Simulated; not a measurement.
# TaC (Fm-3m): phonon-mediated transition temperature, part 2 of 2

Each step names its level of theory.

So far, coupling constant λ: step 2 (electron–phonon run: PseudoDojo files, PBE PseudoDojo norm-conserving) 0.794; step 3 (electron–phonon run: finite displacements, PBE) 0.791. Also log mean phonon energy ħω_log (meV): step 2 21.4; step 3 21.5.

## (4) Resistivity: spin–orbit coupling

Spin–orbit coupling splits bands near the Fermi level of heavy elements; the run uses the base functional.

This step: DFT PBE, spin-orbit coupling, plane waves, PAW; PAW set soft_1.

The input, input.yaml:

```yaml
crystal:
  lattice:
    - [0.0, 2.2378791417, 2.2378791417]
    - [2.2378791417, 0.0, 2.2378791417]
    - [2.2378791417, 2.2378791417, 0.0]
  atoms:
    - { symbol: Ta, position: [0.0, 0.0, 0.0] }
    - { symbol: C, position: [0.5, 0.5, 0.5] }
kpoints:
  mp_grid: { grid: [12, 12, 12] }
hamiltonian:
  xc: pbe
  pseudopotentials: { kind: paw_fr, paw: { folder: soft_1 } }
scf:
  occupations: { method: methfessel_paxton, width: 0.2 }
output:
  eigenvalues: true
magnetization:
  noncollinear: true
  spin_orbit: true
phonons:
  method: dfpt
  qmesh: [4, 4, 4]
  temperatures: { t_max: 1000, t_step: 50 }
  qpath:
    path:
      - [[0.0, 0.0, 0.0], [0.5, 0.0, 0.5], [0.625, 0.25, 0.625]]
      - [[0.375, 0.375, 0.75], [0.0, 0.0, 0.0], [0.5, 0.5, 0.5], [0.5, 0.25, 0.75], [0.5, 0.0, 0.5]]
    npoints: 6
  electrical_resistivity:
    mesh: [16, 16, 16]
    temperatures: [20.0, 50.0, 80.0, 100.0, 150.0, 200.0, 273.0, 300.0, 400.0, 500.0, 600.0, 800.0]
  superconductivity: { mesh: [16, 16, 16], eliashberg_equations: false }
```

Launch:

```bash
$ dft run input.yaml --threads 16 --pin off --max-ram 92160MiB --backend cuda --events-out ev --progress --plain --runs-dir out --max-vram 78GiB
```

Numbers of over 12 decimals in the logs are rounded to 6 here.

Log:

```text
[...]
non-collinear run that drives no moment, with spin-orbit: no starting moment large enough to seed its density (crystal.atoms[].spin), no starting occupations that ask for one, no magnetisation constraint and no magnetic field, so the semilocal B_xc is pinned to zero
concurrent solve slots: 15 of 16 are kept, ahead of what memory takes: no pass of the eigensolver takes more rounds on 15
[...]
Crystal: 2 atoms, lattice volume = 22.415 Å³
Basis set: ecut = 420 eV, 411 PW (Γ), exchange–correlation on 48×48×48 points (8 copies of the dense FFT grid, shifted against one another)
Bands: 26, of which v1, the nominal top of the filled ones, is band 17 counted from 1 (16 counted from 0)
Symmetry: 48 space group operations + 48 with time reversal
k-points: 72 of 1728
Projection manifold: j_resolved (fully-relativistic pseudo-atomic orbitals)
[...]
SCF iter   1: F=—  HF=-10208.934677 eV  |F-HF|=—  |Δ(HF+E_count)|=         —  Δρ=1.11e-1  dr2=3.97e0  dr2_m=0.00e0 (ungated)  ethr=3.10e-3  |M|=0.00e0 ∫|m|=0.00e0 μB  |m|>n=0.0e0 m-floor=0.0e0 τ_xc=0.0e0  β_m=0.30  ⟨swp⟩=5.4  Hψ=4637  notcnv=0
[...]
SCF iter   2: F=—  HF=-10208.221793 eV  |F-HF|=—  |Δ(HF+E_count)|=   7.13e-1  S|Δr|=    0.00e0  Δρ=6.20e-2  dr2=1.22e0  dr2_m=0.00e0 (ungated)  ethr=3.10e-3  |M|=0.00e0 ∫|m|=0.00e0 μB  |m|>n=0.0e0 m-floor=0.0e0 τ_xc=0.0e0  β_m=0.48  ⟨swp⟩=5.8  Hψ=7996  notcnv=0  defer=200
[...]
SCF iter   3: F=—  HF=-10207.928666 eV  |F-HF|=—  |Δ(HF+E_count)|=   2.93e-1  S|Δr|=    0.00e0  Δρ=1.34e-2  dr2=1.63e-2  dr2_m=0.00e0 (ungated)  ethr=3.10e-3  |M|=0.00e0 ∫|m|=0.00e0 μB  |m|>n=0.0e0 m-floor=0.0e0 τ_xc=0.0e0  β_m=0.64  ⟨swp⟩=2.2  Hψ=1960  notcnv=0  defer=810
[...]
SCF iter   9: F=-10207.928986 eV  HF=-10207.928986 eV  |F-HF|=3.64e-12  |Δ(HF+E_count)|=  1.09e-11  S|Δr|=    0.00e0  Δρ=2.98e-8  dr2=1.22e-13  dr2_m=0.00e0 (ungated)  ethr=1.00e-12  |M|=0.00e0 ∫|m|=0.00e0 μB  |m|>n=0.0e0 m-floor=0.0e0 τ_xc=0.0e0  ⟨swp⟩=10.9  Hψ=7046  notcnv=0
SCF 1 converged in 9 iterations: F = -10207.928986 eV  dr2 = 1.22e-13
[...]
NSCF: frozen V_eff on 72 k-points
[...]
SCF 2 converged in 9 iterations: F = -10207.928986 eV  dr2 = 2.47e-13
[...]
SCF converged after 9 iterations
[...]
vibrations of 64 cells: unjudged by the run; compare a larger repeat
[...]
--- Superconductivity: potentials and phonons of a 4×4×4 supercell ---
  pairing by harmonic phonons, in the closed forms alone; spin fluctuations are left out
           mesh         λ    ħω_log (meV)  μ* declared at (meV)
       16×16×16    0.8082          21.230               37.498
          8×8×8    0.7800          21.437               37.415
          4×4×4    0.8480          20.447               35.627
  λ by the species' shares of the modes' patterns: Ta 0.6286, C 0.1797
[...]
0.08     13.352        14.182             -             -             -             -              -
      0.10     11.787        12.445             -             -             -             -              -
      0.12     10.282        10.801             -             -             -             -              -
      0.13      9.555        10.015             -             -             -             -              -
      0.14      8.847         9.254             -             -             -             -              -
      0.16      7.493         7.808             -             -             -             -              -
      0.20      5.066         5.248             -             -             -             -              -
[...]
vibrations of 64 cells: unjudged by the run; compare a larger repeat
[...]
```

Run time: 50 s. Hardware: 1 × NVIDIA GB200 with 16 threads of Arm Neoverse V2, shared host; peak memory 11 GiB; 6.2 min of CPU time.

Numbers from this step:

```
zero-point energy                                 : 0.1343 eV/cell
highest frequency, solved or plainly interpolated : 645.8 cm⁻¹
Debye temperature (second moment)                 : 799 K
resistivity at 300 K                              : 17.16 μΩ cm
coupling constant λ                               : 0.8082
density of states at the Fermi level              : 0.3138 states/eV a spin and cell
log mean phonon energy ħω_log                     : 21.23 meV
transport coupling constant λ_tr                  : 1.071, 1.071, 1.071 (xx, yy, zz)
Drude plasma energy                               : 8.061, 8.061, 8.061 eV (xx, yy, zz)
resistivity times mean free path                  : 7.203, 7.203, 7.203 × 10⁻¹⁶ Ω m² (xx, yy, zz)
second-moment phonon energy ħω₂                   : 37.50 meV
coupling λ by branch                              : 0.289, 0.179, 0.163, 0.055, 0.0548, 0.0679 (branches by rank of frequency)
```

Transition temperatures:

```tsv
μ*	McMillan Tc (K)	Allen–Dynes Tc (K)
0.08	13.4	14.2
0.1	11.8	12.4
0.12	10.3	10.8
0.13	9.56	10
0.14	8.85	9.25
0.16	7.49	7.81
0.2	5.07	5.25
```

The Eliashberg function α²F has structure finer than the step of the table below, so its rows give means over 2.5 meV, whole bins alone (the curve runs from 0.322 to 82.1 meV). Peaks (meV: height): α²F 12.56: 0.625, 19.00: 0.728, 74.39: 1.10, 76.32: 0.654; α²F tr 13.20: 0.952, 19.00: 0.907, 74.39: 1.31, 76.32: 0.746.

The Eliashberg function α²F by phonon energy; means over each step:

```tsv
phonon energy (meV)	α²F	α²F tr
2.5	5.9e-5	4.2e-6
5.0	6.6e-4	1.6e-4
7.5	0.00220	8.4e-4
10.0	0.0522	0.0737
12.5	0.518	0.776
15.0	0.481	0.699
17.5	0.432	0.569
20.0	0.444	0.531
22.5	0.00697	0.00665
25.0	0	0
27.5	0	0
30.0	0	0
32.5	0	0
35.0	0	0
37.5	0	0
40.0	0	0
42.5	0	0
45.0	0	0
47.5	0	0
50.0	0	0
52.5	0	0
55.0	0	0
57.5	0	0
60.0	0	0
62.5	0	0
65.0	8.5e-5	1.4e-5
67.5	0.132	0.0989
70.0	0.336	0.305
72.5	0.560	0.548
75.0	0.775	0.915
77.5	0.528	0.638
80.0	0.282	0.365
```

The Eliashberg function α²F has structure finer than the step of the table below, so its rows give means over 2.5 meV, whole bins alone (the curve runs from 0.322 to 82.1 meV). Peaks (meV: height): α²F 12.56: 0.625, 19.00: 0.728, 74.39: 1.10, 76.32: 0.654; Ta 12.56: 0.623, 19.00: 0.722; C 74.39: 1.10, 76.32: 0.652.

Table of Eliashberg function α²F by phonon energy; means over each step:

```tsv
phonon energy (meV)	α²F	Ta	C
2.5	5.9e-5	5.9e-5	0
5.0	6.6e-4	6.5e-4	1.8e-5
7.5	0.00220	0.00208	1.2e-4
10.0	0.0522	0.0519	3.3e-4
12.5	0.518	0.516	0.00220
15.0	0.481	0.478	0.00267
17.5	0.432	0.429	0.00309
20.0	0.444	0.440	0.00332
22.5	0.00697	0.00694	3.2e-5
25.0	0	0	0
27.5	0	0	0
30.0	0	0	0
32.5	0	0	0
35.0	0	0	0
37.5	0	0	0
40.0	0	0	0
42.5	0	0	0
45.0	0	0	0
47.5	0	0	0
50.0	0	0	0
52.5	0	0	0
55.0	0	0	0
57.5	0	0	0
60.0	0	0	0
62.5	0	0	0
65.0	8.5e-5	4.7e-6	8.1e-5
67.5	0.132	0.00545	0.127
70.0	0.336	0.00752	0.329
72.5	0.560	0.00632	0.553
75.0	0.775	0.00400	0.771
77.5	0.528	0.00163	0.527
80.0	0.282	3.2e-4	0.282
```

## (5) Results

* meshes: q 4×4×4, k 12×12×12, scattering 16×16×16
* coupling constant λ: 0.808
* log mean phonon energy ħω_log: 21.2 meV
* Allen–Dynes Tc at μ* = 0.1: 12.4 K
* Allen–Dynes Tc at μ* = 0.13: 10 K

In the last run (PBE, spin–orbit coupling, q 4×4×4, k 12×12×12, scattering 16×16×16), with λ = 0.81 and ħω_log = 21.2 meV, Tc at μ* = 0.13 is 9.6 K by McMillan's formula and 10 K by Allen and Dynes's. Allen and Dynes's formula meets the measured 10.3 K at μ* near 0.13. Raising μ* from 0.10 to 0.16 lowers the Allen–Dynes value from 12 to 7.8 K. By the run's own test λ is not converged in the fine mesh: it moves by 4 % between the two finest. The run's transport test calls it not converged in the mesh; ρ(300 K) moves by 5 % in the component that moves most. λ of these runs moves by 2 to 4 % between their two finest meshes, and Tc by more, so small gaps between the runs or to the measured value rank nothing. Over the runs, λ takes the values 0.794, 0.791 and 0.808, in the order shown. μ* is a typed number, phonons are harmonic, and spin fluctuations are left out; at μ* = 0.13 McMillan's formula turns 1 % in λ into about 2.3 % in Tc.

Computed beside measured:

| quantity | measured | Allen–Dynes, PBE, q 4×4×4, fine 16×16×16, PseudoDojo files | Allen–Dynes, PBE, q 4×4×4, fine 16×16×16, displacements | Allen–Dynes, PBE SOC, q 4×4×4, fine 16×16×16 |
| --- | --- | --- | --- | --- |
| superconducting transition temperature (μ* = 0.13) (kelvin) | 10.3 | 9.68 (-6.0 %) | 9.62 (-6.6 %) | 10.00 (-2.9 %) |

Measured values from arxiv:2102.02003 (2021).

**Verdict.** For the superconducting transition temperature, of the levels listed nearest comes Allen–Dynes, PBE SOC, q 4×4×4, fine 16×16×16 (-2.9 %, good agreement) and farthest Allen–Dynes, PBE, q 4×4×4, fine 16×16×16, displacements (-6.6 %, good agreement). Limits of convergence are named above.

[Logs are printed without paths, hosts, clocks, repeated set-up lines and the standing remarks that a program may print on its own settings, such as how far it seeks lower states.]

[Hosts, paths, dates, database ids (printed as entryN), source tags and the programs' standing remarks are cut or masked in the printed files.]
